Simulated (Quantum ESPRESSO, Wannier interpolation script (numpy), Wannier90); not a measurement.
# AlIr: Hall response under strain, part 2 of 2

How sensitive is the Hall response of AlIr to the lattice?

Quantum ESPRESSO and Wannier90; PBE, plane waves, spinors with spin–orbit coupling; Wannier interpolation.

So far. Step 2 (Self-consistent run, Quantum ESPRESSO): The run, held to time reversal, converged; its Fermi energy lies at 19.07 eV on this program's zero. Step 7 (SCF on spinors, Quantum ESPRESSO): The run, held to time reversal, converged; its Fermi energy lies at 21.12 eV on this program's zero.

## 8. Wannier90

Level of this step: PBE plane-wave DFT on spinors with spin-orbit coupling, PseudoDojo norm-conserving fully relativistic potentials; Wannier functions (Wannier90).

Wannier90 is run for this member, with no localisation steps.

Input file w.win:

```
num_wann = 26
num_bands = 54
exclude_bands = 1-8
dis_win_max = 58.67
dis_froz_max = 24.12
dis_num_iter = 100
dis_conv_tol = 1e-7
dis_mix_ratio = 0.8
num_iter = 0
conv_tol = 1e-6
conv_window = 4
num_print_cycles = 50
guiding_centres = true
spinors = true
spn_formatted = true
write_u_matrices = true
begin projections
f=0.000000,0.000000,0.000000:s;p
f=0.500000,0.500000,0.500000:s;p;d
end projections
begin unit_cell_cart
ang
 2.91247059 0.00000000 0.00000000
 0.00000000 2.91247059 0.00000000
 0.00000000 0.00000000 2.91247059
end unit_cell_cart
begin atoms_frac
Al 0.00000000 0.00000000 0.00000000
Ir 0.50000000 0.50000000 0.50000000
end atoms_frac
mp_grid = 5 5 5
begin kpoints
 0.0000000000 0.0000000000 0.0000000000
 0.0000000000 0.0000000000 0.2000000000
 0.0000000000 0.0000000000 0.4000000000
 ... (the rest of the uniform mesh)
end kpoints
```

Started as:

```sh
$ OMP_NUM_THREADS=1 mpirun -n 4 wannier90.x w > wannier90.out
```

Log:

```text
[excerpt: banners, tables of k-points and intermediate centres left out]
                                    SYSTEM
                                    ------
                              Lattice Vectors (Ang)
                    a_1     2.912471   0.000000   0.000000
                    a_2     0.000000   2.912471   0.000000
                    a_3     0.000000   0.000000   2.912471
                   Unit Cell Volume:      24.70499  (Ang^3)
                        Reciprocal-Space Vectors (Ang^-1)
                    b_1     2.157339   0.000000   0.000000
[...]
 All done: wannier90 exiting
```

Numbers from this step:

```
gauge-invariant spread : 22.44 Å²
diagonal spread        : 0.001030 Å²
off-diagonal spread    : 15.68 Å²
total spread           : 38.11 Å²
```

Interpolated by postw90 (geninterp) along a path through the zone, the model misses the run's bands near the Fermi energy by 66 meV r.m.s. (332 meV at most).

## 9. Sums over the zone

The same sums are made on Wannier90's model.

Input file berry.in:

```
seed = w
model = wannier90
reduce_mesh = true
fermi_energy = 21.12163
temperature = 300
threads = 4
electrons = 12
meshes = 25 25 25  60 60 60  85 85 85
outer_window = 7.75 58.67
frozen_window = 7.75 24.12
broadening = 0.1
```

Started as:

```sh
$ python berry.py berry.in
```

Log:

```text
Wannier interpolation of Berry-phase quantities

 bands 54, functions 26, k-points 125 (5 5 5), neighbours 6
 states in the outer window: 48 to 52; frozen: 12 to 16
 subspace: Omega_I = 22.4353 A^2 [...]; least singular value of the projections 1.62e-01; [...]; share on the trial orbitals 0.9743
 total spread 38.1126 A^2
   n      centre (A)                     spread (A^2)
   1    0.0000    0.0000    0.0000     1.4691
   2    0.0000    0.0000    0.0000     1.4691
   3    0.0000    0.0000    0.0000     1.4731
   4    0.0000    0.0000    0.0000     1.4731
   5    0.0000    0.0000    0.0000     1.4731
   6    0.0000    0.0000    0.0000     1.4731
[...]
sums are averaged over 96 operations of the point group (48 with time reversal)
 Fermi level of the model for 12 electrons at 300 K: 21.1477 eV (+26 meV from the typed one)
 model ready after 3 s

 anomalous Hall conductivity at the Fermi level (S/cm)
   mesh            T = 0: yz          zx          xy    |  T: yz          zx          xy       seconds   points summed
   25   25   25          0.0         0.0         0.0  |         0.0         0.0         0.0       4.9     15625
   60   60   60          0.0         0.0         0.0  |         0.0         0.0         0.0       3.3     10500
   85   85   85          0.0         0.0         0.0  |         0.0         0.0         0.0       6.4     20625
 mesh 25 25 25: spin Hall z:xy x:yz y:zx     116.4     116.4     116.4; orbital    1570.1    1570.1    1570.1; Nernst   0.000   0.000   0.000
 mesh 60 60 60: spin Hall z:xy x:yz y:zx     123.6     123.6     123.6; orbital    1572.5    1572.5    1572.5; Nernst   0.000   0.000   0.000
 mesh 85 85 85: spin Hall z:xy x:yz y:zx     122.4     122.4     122.4; orbital    1573.4    1573.4    1573.4; Nernst   0.000   0.000   0.000
 largest part removed by the averaging on the shifted mesh 25 25 25 (noise of model and mesh): ahc 0, shc 4, ohc 35

 at the Fermi level, T = 300 K: states below 12.000, density of states 0.350 /eV a cell
[...]
plasma energies xx yy zz (eV):    4.065    4.065    4.065
[...]
spin Hall conductivity ((hbar/e) S/cm); rows current, columns field
   x         0.0        0.0        0.0
             0.0        0.0      122.4
             0.0     -122.4        0.0
   y         0.0        0.0     -122.4
             0.0        0.0        0.0
           122.4        0.0        0.0
   z         0.0      122.4        0.0
          -122.4        0.0        0.0
             0.0        0.0        0.0
 orbital (atom-centred) Hall conductivity ((hbar/e) S/cm); rows current, columns field
   x         0.0        0.0        0.0
             0.0        0.0     1573.4
             0.0    -1573.4        0.0
   y         0.0        0.0    -1573.4
             0.0        0.0        0.0
          1573.4        0.0        0.0
   z         0.0     1573.4        0.0
         -1573.4        0.0        0.0
             0.0        0.0        0.0
[...]
done after 18 s
```

Run time: 18 s. Hardware: 4 threads; peak memory 0.4 GiB.

The model misses the run's bands near the Fermi energy by more than 50 meV r.m.s. or 400 meV, so its sums are not taken as properties.

Numbers from this step:

| Property | Result |
| --- | --- |
| least singular value of the projections | 0.1617 |
| miss along the path near the Fermi energy, r.m.s. | 0.066 eV |
| miss along the path near the Fermi energy, largest | 0.3325 eV |

## 10. The other members

The remaining members follow the same steps, on meshes that follow the cell. Their meshes and the values on the three meshes of the zone sum are listed; a run whose values don't stand shows the reason.

```csv
run,SCF mesh,Wannier mesh,finest sum,spin Hall value on the three meshes
volume strain -0.060,7×7×7,5×5×5,105×105×105,the model missed its limits
volume strain -0.040,7×7×7,5×5×5,105×105×105,the model missed its limits
volume strain -0.020,7×7×7,5×5×5,105×105×105,the model missed its limits
volume strain +0.020,7×7×7,5×5×5,105×105×105,"244, 245, 245"
volume strain +0.040,7×7×7,5×5×5,105×105×105,"272, 272, 272"
volume strain +0.060,7×7×7,5×5×5,105×105×105,"300, 301, 301"
volume strain +0.080,7×7×7,5×5×5,100×100×100,"316, 318, 318"
```

## 11. Trends

```csv
run,spin Hall conductivity ((hbar/e) S/cm),"miss along the path near the Fermi energy, r.m.s. (eV)"
volume strain +0.020,245,0.048
volume strain +0.040,272,0.0429
volume strain +0.060,301,0.0305
volume strain +0.080,318,0.0259
```

The runs together, line z:xy. Table of spin Hall conductivity, z:xy by shift of the Fermi energy, zero at the neutral filling; values in (hbar/e) S/cm:

```csv
shift of the Fermi energy (eV),volume strain +0.020,volume strain +0.040,volume strain +0.060,volume strain +0.080
-1.4,158,178,195,215
-1.2,126,143,157,171
-1.0,107,124,138,150
-0.8,102,119,134,146
-0.6,118,137,154,166
-0.4,180,204,224,241
-0.2,315,340,359,378
0.0,245,272,301,318
0.2,161,197,238,263
0.4,102,157,225,269
0.6,64,154,266,394
0.8,85,138,209,245
1.0,84.7,114,156,176
1.2,60.1,77.4,108,121
1.4,4.70,13.9,46.5,60.1
```

The three components z:xy, x:yz and y:zx, in (ħ/e) S/cm:

```csv
run,z:xy,x:yz,y:zx
volume strain +0.020,245,245,245
volume strain +0.040,272,272,272
volume strain +0.060,301,301,301
volume strain +0.080,318,318,318
```

## 12. Results

| Item | Value |
| --- | --- |
| spin Hall conductivity z:xy, volume strain +0.020 | 245 (hbar/e) S/cm |
| spin Hall conductivity z:xy, volume strain +0.040 | 272 (hbar/e) S/cm |
| spin Hall conductivity z:xy, volume strain +0.060 | 301 (hbar/e) S/cm |
| spin Hall conductivity z:xy, volume strain +0.080 | 318 (hbar/e) S/cm |

The three components, equal by symmetry, span 245 to 318 (ħ/e) S/cm over the 4 runs whose values stand. Atoms moved with the cell and were not relaxed. Only the intrinsic part is computed; wherever there are carriers, scattering adds side-jump and skew parts of either sign. The cell comes from a database of computed structures and need not be a phase that has been made.

[Logs and program files are shortened in this print: banners, set-up blocks, solver, clock and traceback lines can be left out without a mark of their own.]

[Logs are printed without paths, hosts, clocks, repeated set-up lines and the standing remarks that a program may print on its own settings, such as how far it seeks lower states.]

[Hosts, paths, dates, database ids (printed as entryN), source tags and the programs' standing remarks are cut or masked in the printed files.]

[Where a cell is said to come from a database of computed structures, the database is the Materials Project.]

[Lattice constants of own cells that a recipe calls measured were typed without a cited source.]

[This study's Quantum ESPRESSO runs used version 7.5.]
